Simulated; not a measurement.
# Monolayer BiBrO: surface electronic structure, part 3 of 3

How far below the vacuum do the levels of monolayer BiBrO lie, and where along the normal do they sit?

DFT, r2SCAN, plane-wave PAW, default files, scalar-relativistic (the session's first sound run).

So far, ionisation potential, upper face (eV): step 3 (relaxation, r2SCAN) 7.60; step 4 (bands by layer, r2SCAN) 7.59; step 5 (with spin–orbit coupling, r2SCAN spin-orbit) 7.53; step 6 (constant-energy maps, r2SCAN) 7.59; step 7 (spin texture, r2SCAN spin-orbit) 7.53.

The database entry behind the starting cell differs from later determinations by our own check (0.1 to 0.3 % short, probably kX units), so it need not match the best structure at ambient conditions.

### 8. Other settings: scf.lower_state_search = "light" and basis.xc_grid = 3

This step: DFT, r2SCAN, plane-wave PAW, default files, scalar-relativistic; changed: scf.lower_state_search = "light", basis.xc_grid = 3.

Some settings are changed to see whether the read-outs move.

Contents of input.yaml:

```yaml
crystal:
  lattice:
    - [3.916, 0.0, 0.0]
    - [0.0, 3.916, 0.0]
    - [0.0, 0.0, 20.605438]
  atoms:
    - { symbol: Br, position: [0.5, 0.0, 0.6376816246] }
    - { symbol: Bi, position: [0.0, 0.5, 0.5605359807] }
    - { symbol: O, position: [0.5, 0.5, 0.5] }
    - { symbol: O, position: [0.0, 0.0, 0.5] }
    - { symbol: Bi, position: [0.5, 0.0, 0.4394640193] }
    - { symbol: Br, position: [0.0, 0.5, 0.3623183754] }
kpoints:
  mp_grid: { grid: [8, 8, 1] }
scf:
  occupations: { method: fermi_dirac, width: 0.02 }
  n_extra_bands: 9
  lower_state_search: light
hamiltonian:
  xc: r2scan
  pseudopotentials: { kind: paw }
output:
  forces: true
  write_potential: true
  volumetric_format: []
  dos:
    projected: true
    de: 0.05
    e_range: [-30, 12]
    method: { smearing: { sigma: 0.12, scheme: gaussian } }
basis:
  xc_grid: 3
```

Started as:

```bash
$ dft run input.yaml --threads 2 --pin off --max-ram 4096MiB --backend cpu --events-out ev --progress --plain --runs-dir out
```

It took 11 s on 2 threads of Arm Neoverse V2, shared host; peak memory 0.84 GiB.

Numbers from this step:

| Property | Result |
| --- | --- |
| free energy | -31547.1704 eV |
| Fermi energy | -0.3780 eV |
| gap on the k-mesh | 2.846 eV |
| ionisation potential, upper face | 7.586 eV |
| upper vacuum level less the lowest empty level (Kohn–Sham affinity) | 4.740 eV |
| ionisation potential, lower face | 7.586 eV |

Simulated valence spectra by photon energy, shown to 13 eV, since a deeper line would dwarf them at some energies; the 100 % can be that line's tail at the edge; this run's widths, added to any smearing of the DOS itself: Gaussian 0.1 eV, Lorentzian 0.1 eV plus 0.08 an eV of depth. Table of intensity by binding energy, zero at the valence-band maximum; values in % of the maximum within 13 eV:

| binding energy (eV) | 21.2 eV | 60 eV | 1486.7 eV | 5950 eV | 8047.8 eV |
| --- | --- | --- | --- | --- | --- |
| -1.0 | 1.39 | 3.40 | 1.89 | 2.45 | 2.60 |
| -0.5 | 3.02 | 5.27 | 3.48 | 4.23 | 4.49 |
| 0.0 | 39.0 | 45.0 | 38.7 | 46.0 | 50.1 |
| 0.5 | 80.8 | 62.6 | 82.4 | 84.2 | 85.2 |
| 1.0 | 75.1 | 97.3 | 66.6 | 67.6 | 68.3 |
| 1.5 | 35.8 | 73.4 | 26.2 | 28.9 | 30.3 |
| 2.0 | 30.5 | 76.9 | 19.2 | 25.4 | 28.4 |
| 2.5 | 27.8 | 71.8 | 17.4 | 24.4 | 27.7 |
| 3.0 | 27.8 | 74.5 | 17.4 | 27.0 | 31.5 |
| 3.5 | 17.7 | 52.9 | 10.3 | 16.6 | 19.4 |
| 4.0 | 16.1 | 51.2 | 8.93 | 14.8 | 17.4 |
| 4.5 | 18.9 | 60.9 | 10.2 | 17.9 | 21.3 |
| 5.0 | 11.2 | 37.8 | 6.79 | 12.2 | 14.5 |
| 5.5 | 3.02 | 11.9 | 3.11 | 5.47 | 6.37 |
| 6.0 | 1.46 | 7.22 | 2.59 | 4.64 | 5.40 |
| 6.5 | 1.02 | 6.04 | 2.74 | 5.16 | 6.11 |
| 7.0 | 0.986 | 6.04 | 3.62 | 7.45 | 9.15 |
| 7.5 | 1.30 | 7.00 | 5.48 | 12.2 | 15.5 |
| 8.0 | 1.67 | 8.31 | 6.79 | 15.7 | 20.2 |
| 8.5 | 2.14 | 9.95 | 7.93 | 19.0 | 24.6 |
| 9.0 | 3.10 | 13.0 | 10.3 | 25.8 | 33.8 |
| 9.5 | 4.74 | 17.9 | 14.1 | 37.4 | 49.5 |
| 10.0 | 4.00 | 16.5 | 12.3 | 32.2 | 42.4 |
| 10.5 | 1.64 | 10.5 | 7.38 | 17.0 | 21.5 |
| 11.0 | 0.771 | 8.79 | 6.24 | 12.8 | 15.5 |
| 11.5 | - | 8.83 | 6.91 | 13.5 | 16.0 |
| 12.0 | - | 9.77 | 9.21 | 17.9 | 21.2 |
| 12.5 | - | 11.9 | 15.0 | 30.0 | 35.8 |

Maxima picked by a test of local sharpness, so broad peaks and shoulders can be missing; peaks within 0.45 eV of a curve's cut are left out. Valence peaks, by row:

| photon energy (eV) | binding energy (eV) | height (% of the maximum within 13 eV) | main shell | its share (%) |
| --- | --- | --- | --- | --- |
| 21.2 | 9.66 | 5.045 | O 2p | 54.21 |
| 21.2 | 4.56 | 19.09 | O 2p | 68.79 |
| 21.2 | 2.86 | 28.53 | O 2p | 56.5 |
| 21.2 | 2.06 | 31.08 | O 2p | 54.29 |
| 21.2 | 0.7101 | 100 | Br 4p | 84.94 |
| 60 | 22.61 | 843.3 | Bi 5d | 99.76 |
| 60 | 13.46 | 19.58 | Bi 5d | 49.6 |
| 60 | 9.71 | 18.94 | O 2p | 60.77 |
| 60 | 4.56 | 61.72 | O 2p | 89.25 |
| 60 | 2.86 | 75.55 | O 2p | 89.47 |
| 60 | 2.11 | 78.78 | O 2p | 90.38 |
| 60 | 1.11 | 100 | O 2p | 84.01 |
| 60 | 0.1601 | 66.05 | O 2p | 77.75 |
| 1487 | 22.61 | 343.1 | Bi 5d | 99.57 |
| 1487 | 13.41 | 37.03 | Br 4s | 84.86 |
| 1487 | 9.66 | 14.78 | Bi 6s | 65 |
| 1487 | 4.56 | 10.29 | Bi 6p | 32.73 |
| 1487 | 2.91 | 17.82 | Br 4p | 52.6 |
| 1487 | 2.01 | 19.61 | Br 4p | 64.86 |
| 1487 | 0.6601 | 100 | Br 4p | 94.83 |
| 5950 | 22.61 | 517.4 | Bi 5d | 99.71 |
| 5950 | 13.41 | 76.38 | Br 4s | 87.48 |
| 5950 | 9.66 | 39.49 | Bi 6s | 80.73 |
| 5950 | 4.56 | 18.2 | Bi 6p | 57.32 |
| 5950 | 2.96 | 27.34 | Bi 6p | 46.66 |
| 5950 | 2.06 | 26.18 | Br 4p | 45.21 |
| 5950 | 0.6601 | 100 | Br 4p | 89.59 |
| 5950 | 0.2101 | 73.21 | Br 4p | 73.18 |
| 8048 | 22.61 | 523 | Bi 5d | 99.68 |
| 8048 | 13.41 | 92.34 | Br 4s | 88.48 |
| 8048 | 9.66 | 52.31 | Bi 6s | 83.95 |
| 8048 | 4.61 | 21.7 | Bi 6p | 61.5 |
| 8048 | 2.96 | 31.81 | Bi 6p | 51.45 |
| 8048 | 2.06 | 29.38 | Bi 6p | 40.15 |
| 8048 | 0.6601 | 100 | Br 4p | 86.85 |
| 8048 | 0.1601 | 78.76 | Br 4p | 63.85 |

Spectra as before, but with a recipe of its own (widths, and in some runs the light), which changes peak heights and what is resolved: Gaussian 0.1 eV, Lorentzian 0.1 eV plus 0.08 times the binding energy, unpolarised light, analyser at 60°, emission 0° from the normal, Fermi edge at 300 K; some photon energies differ too.

Side by side:

| quantity | this run | base run | difference |
| --- | --- | --- | --- |
| gap on the k-mesh (eV) | 2.8458 | 2.8458 | -7.1e-6 |

The ionisation potential, upper vacuum level less the lowest empty level (Kohn–Sham affinity) and gap on the k-mesh move by 0.00 eV at most against the base run, so this change doesn't matter for them.

### 9. What came out

```yaml
ionisation_potential: 7.59 eV
electron_affinity_kohn_sham: 4.74 eV
```

**Reading.** The valence top of monolayer BiBrO lies 7.59 eV below the vacuum and the lowest empty level 4.74 eV without spin–orbit coupling (7.53 and 5.06 eV with it). The gap on the path is indirect, from a point between Γ and X to Γ; with spin–orbit coupling it is indirect, from a point between M and Γ to Γ, 2.46 eV. The scalar-relativistic gap is 0.29 eV wider than in the crystal as given, the usual direction, since the bands that disperse along the stacking narrow in few sheets; relaxation of the sheet may add to it. At 21.2 eV the valence spectrum has its highest listed peaks within 10.8 eV at 0.7 eV (Br 4p), 2.1 eV (O 2p), 2.9 eV (O 2p) and 4.6 eV (O 2p). At 1486.7 eV the valence spectrum has its highest listed peak within 13 eV at 0.7 eV (Br 4p), and the deeper Bi 5d line at 22.6 eV is higher still (without the spin–orbit splitting that a measurement shows). The shell named is the one with most of the intensity, cross sections included, not always the one with most states there. With spin-orbit coupling on, the ionisation potential moves from 7.59 to 7.53 eV. The in-plane lattice is the parent's, not this functional's own, and band edges are sensitive to such strain. Semilocal functionals put filled localised shells such as Bi 5d too near the top of the filled states. The affinity uses the Kohn–Sham gap, which is too small, so the true affinity is lower and the true ionisation potential usually higher.

[Logs are printed without paths, hosts, clocks, repeated set-up lines and the standing remarks that a program may print on its own settings, such as how far it seeks lower states.]

[Hosts, paths, dates, database ids (printed as entryN), source tags and the programs' standing remarks are cut or masked in the printed files.]

[Maps of the electrostatic potential energy from the program leave out the sawtooth potential of an applied field or a dipole correction, so their vacuum need not be flat; work functions include it.]
